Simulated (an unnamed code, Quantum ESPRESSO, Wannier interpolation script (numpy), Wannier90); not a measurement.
# WC: spin Hall conductivity from Wannier functions, part 2 of 2

Aim: the intrinsic spin Hall conductivity of WC and its change with filling.

unnamed code; PBE, plane waves, spinors with spin–orbit coupling; Wannier interpolation.

So far, spin Hall conductivity: step 4 (sums over the zone) -96.

### Step 5. A variant

Level of this step: Wannier interpolation of PBE plane-wave DFT on spinors with spin-orbit coupling, norm-conserving fully relativistic potentials; rigid bands, intrinsic parts (Wannier interpolation script (numpy)).

One choice of the model is changed to see whether the results hang on it: neither subspace iterations nor spread descent (projections alone).

Input file berry.in:

```
seed = w
model = projections
fermi_energy = 20.66626
temperature = 100
threads = 2
electrons = 10
meshes = 30 30 30  65 65 65
reduce_mesh = true
outer_window = 5.95 67.82
frozen_window = 5.95 23.67
start = atomic
l_leaves_out = 2  # p shells of the metals
broadening = 0.2
spread_steps = 0
subspace_iterations = 0
bands_file = bands.tsv
path = 0 0 0  0.5 0 0  0.33333333 0.33333333 0  0 0 0  0 0 0.5  0.5 0 0.5
check_window = 1.5
```

Started as:

```
python berry.py berry.in
```

What it wrote:

```text
Wannier interpolation of Berry-phase quantities

 bands 66, functions 26, k-points 125 (5 5 5), neighbours 8
 states in the outer window: 50 to 57; frozen: 10 to 14
 subspace: Omega_I = 20.7719 A^2 [...]; least singular value of the projections 5.27e-02; [...]; share on the trial orbitals 0.9988
 total spread 36.1373 A^2
   n      centre (A)                     spread (A^2)
   1    0.0000    0.0000    0.0000     2.3048
   2    0.0000    0.0000    0.0000     2.3048
   3    0.0000    0.0000    0.0000     2.6837
   4    0.0000    0.0000    0.0000     2.6837
   5    0.0000   -0.0842    0.0000     2.5943
   6    0.0000   -0.0842    0.0000     2.5943
[...]
sums are averaged over 24 operations of the point group (12 with time reversal)
 Fermi level of the model for 10 electrons at 100 K: 20.6037 eV (-63 meV from the typed one)

 bands on the path within 1.5 eV of the Fermi level: miss against the run's own, r.m.s. 36.2 meV, largest 174 meV (388 levels)
 model ready after 4 s

 anomalous Hall conductivity at the Fermi level (S/cm)
   mesh            T = 0: yz          zx          xy    |  T: yz          zx          xy       seconds   points summed
   30   30   30          0.0         0.0         0.0  |         0.0         0.0         0.0      17.8     27000
   65   65   65          0.0         0.0         0.0  |         0.0         0.0         0.0      12.2     18375
 mesh 30 30 30: spin Hall z:xy x:yz y:zx    -134.3    -174.2      60.0; orbital    3003.7    1989.4    1992.0; Nernst   0.000   0.000   0.000
 mesh 65 65 65: spin Hall z:xy x:yz y:zx    -113.5    -128.9      57.1; orbital    3003.5    1986.1    2000.2; Nernst   0.000   0.000   0.000
 largest part removed by the averaging on the shifted mesh 30 30 30 (noise of model and mesh): ahc 9, shc 41, ohc 11

 at the Fermi level, T = 100 K: states below 10.001, density of states 0.268 /eV a cell
[...]
plasma energies xx yy zz (eV):    3.085    3.085    2.720
[...]
spin Hall conductivity ((hbar/e) S/cm); rows current, columns field
   x         0.0        0.0        0.0
             0.0        0.0     -128.9
             0.0      -57.1        0.0
   y         0.0        0.0      128.9
             0.0        0.0        0.0
            57.1        0.0        0.0
   z         0.0     -113.5        0.0
           113.5        0.0        0.0
             0.0        0.0        0.0
 orbital (atom-centred) Hall conductivity ((hbar/e) S/cm); rows current, columns field
   x         0.0        0.0        0.0
             0.0        0.0     1986.1
             0.0    -2000.2        0.0
   y         0.0        0.0    -1986.1
             0.0        0.0        0.0
          2000.2        0.0        0.0
   z         0.0     3003.5        0.0
         -3003.5        0.0        0.0
             0.0        0.0        0.0
[...]
done after 34 s
```

It took 34 s on 2 threads of Arm Neoverse V1, shared host; peak memory 0.38 GiB.

Numbers from this step:

```yaml
gauge_invariant_spread: 20.77 Å²
miss_along_the_path_near_the_fermi_energy_r_m_s: 0.03615 eV
miss_along_the_path_near_the_fermi_energy_largest: 0.1741 eV
total_spread: 36.14 Å²
```

On the same mesh the spin Hall value goes from -80.9 to -114 (hbar/e) S/cm, a change of 41 %, on a mesh that isn't converged, so noise and choice aren't told apart.

### Step 6. Another try

One choice of the model is changed to see whether the results hang on it: a higher frozen window.

Changes to berry.in since step 5:

```diff
@@ -9,3 +9,4 @@
 outer_window = 5.95 67.82
-frozen_window = 5.95 23.67
+subspace_iterations = 15
+spread_steps = 150
 start = atomic
@@ -13,4 +14,3 @@
 broadening = 0.2
-spread_steps = 0
-subspace_iterations = 0
+frozen_window = 5.95 26.67
 bands_file = bands.tsv
```

Started as:

```
python berry.py berry.in
```

What it wrote:

```text
Wannier interpolation of Berry-phase quantities

 bands 66, functions 26, k-points 125 (5 5 5), neighbours 8
 states in the outer window: 50 to 57; frozen: 14 to 18
 subspace: Omega_I = 18.9585 A^2 after 15 iterations; least singular value of the projections 5.19e-02; spread descent 150 steps; share on the trial orbitals 0.9846
 total spread 24.1050 A^2
   n      centre (A)                     spread (A^2)
   1    0.2045   -0.5067    0.0909     1.1201
   2   -0.2741   -0.5226    0.1698     1.1320
   3    0.3162   -0.2321   -0.5156     1.0831
   4   -0.3822   -0.2388   -0.4877     1.0679
   5   -0.5407   -0.3212    0.4386     1.0514
   6    0.5046   -0.2858    0.4533     1.0519
[...]
sums are averaged over 24 operations of the point group (12 with time reversal)
 Fermi level of the model for 10 electrons at 100 K: 20.6023 eV (-64 meV from the typed one)

 bands on the path within 1.5 eV of the Fermi level: miss against the run's own, r.m.s. 24.9 meV, largest 141 meV (387 levels)
 model ready after 19 s

 anomalous Hall conductivity at the Fermi level (S/cm)
   mesh            T = 0: yz          zx          xy    |  T: yz          zx          xy       seconds   points summed
   30   30   30          0.0         0.0         0.0  |         0.0         0.0         0.0      18.1     27000
   65   65   65          0.0         0.0         0.0  |         0.0         0.0         0.0      12.3     18375
 mesh 30 30 30: spin Hall z:xy x:yz y:zx    -150.0    -171.1      38.0; orbital    2956.5    2024.3    1990.2; Nernst   0.000   0.000   0.000
 mesh 65 65 65: spin Hall z:xy x:yz y:zx    -101.9    -142.2      33.0; orbital    2961.4    2018.4    1994.7; Nernst   0.000   0.000   0.000
 largest part removed by the averaging on the shifted mesh 30 30 30 (noise of model and mesh): ahc 5, shc 34, ohc 16

 at the Fermi level, T = 100 K: states below 10.001, density of states 0.285 /eV a cell
[...]
plasma energies xx yy zz (eV):    3.037    3.037    2.701
[...]
spin Hall conductivity ((hbar/e) S/cm); rows current, columns field
   x         0.0        0.0        0.0
             0.0        0.0     -142.2
             0.0      -33.0        0.0
   y         0.0        0.0      142.2
             0.0        0.0        0.0
            33.0        0.0        0.0
   z         0.0     -101.9        0.0
           101.9        0.0        0.0
             0.0        0.0        0.0
 orbital (atom-centred) Hall conductivity ((hbar/e) S/cm); rows current, columns field
   x         0.0        0.0        0.0
             0.0        0.0     2018.4
             0.0    -1994.7        0.0
   y         0.0        0.0    -2018.4
             0.0        0.0        0.0
          1994.7        0.0        0.0
   z         0.0     2961.4        0.0
         -2961.4        0.0        0.0
             0.0        0.0        0.0
[...]
done after 49 s
```

Wall time 49 s (2 threads); peak memory 0.38 GiB.

Numbers from this step:

```yaml
gauge_invariant_spread: 18.96 Å²
miss_along_the_path_near_the_fermi_energy_r_m_s: 0.02490 eV
miss_along_the_path_near_the_fermi_energy_largest: 0.1413 eV
total_spread: 24.11 Å²
```

On the same mesh the spin Hall value goes from -80.9 to -102 (hbar/e) S/cm, a change of 26 %, on a mesh that isn't converged, so noise and choice aren't told apart.

### Step 7. Results

```json
{
 "spin Hall conductivity z:xy (spin:current,field) at 100 K": "-96 (hbar/e) S/cm",
 "orbital Hall conductivity z:xy at 100 K, atom-centred L of d and f shells and p of p-block atoms": "2929 (hbar/e) S/cm",
 "Wannier functions": "26, miss along the path 24 meV r.m.s. near the Fermi energy"
}
```

What this shows: The spin Hall conductivity z:xy is -96 (hbar/e) S/cm (in doubt, see below). Within ±1.0 eV this spin Hall component is largest in size, about -703, with the Fermi energy shifted by -0.35 eV, and it changes sign in that range; away from zero shift the mesh wasn't checked. In doubt: the spin Hall value (not converged in the mesh). The curvature on the map reaches about 19 Å². The search found 2 touching points with a Chern number within 0.2 eV of the Fermi energy; their charges sum to +0. Only the intrinsic part is computed; wherever there are carriers, scattering adds side-jump and skew parts of either sign.

[Logs and program files are shortened in this print: banners, set-up blocks, solver, clock and traceback lines can be left out without a mark of their own.]

[Logs are printed without paths, hosts, clocks, repeated set-up lines and the standing remarks that a program may print on its own settings, such as how far it seeks lower states.]

[Hosts, paths, dates, database ids (printed as entryN), source tags and the programs' standing remarks are cut or masked in the printed files.]

[Where a cell is said to come from a database of computed structures, the database is the Materials Project.]

[Lattice constants of own cells that a recipe calls measured were typed without a cited source.]

[This study's Quantum ESPRESSO runs used version 7.5.]
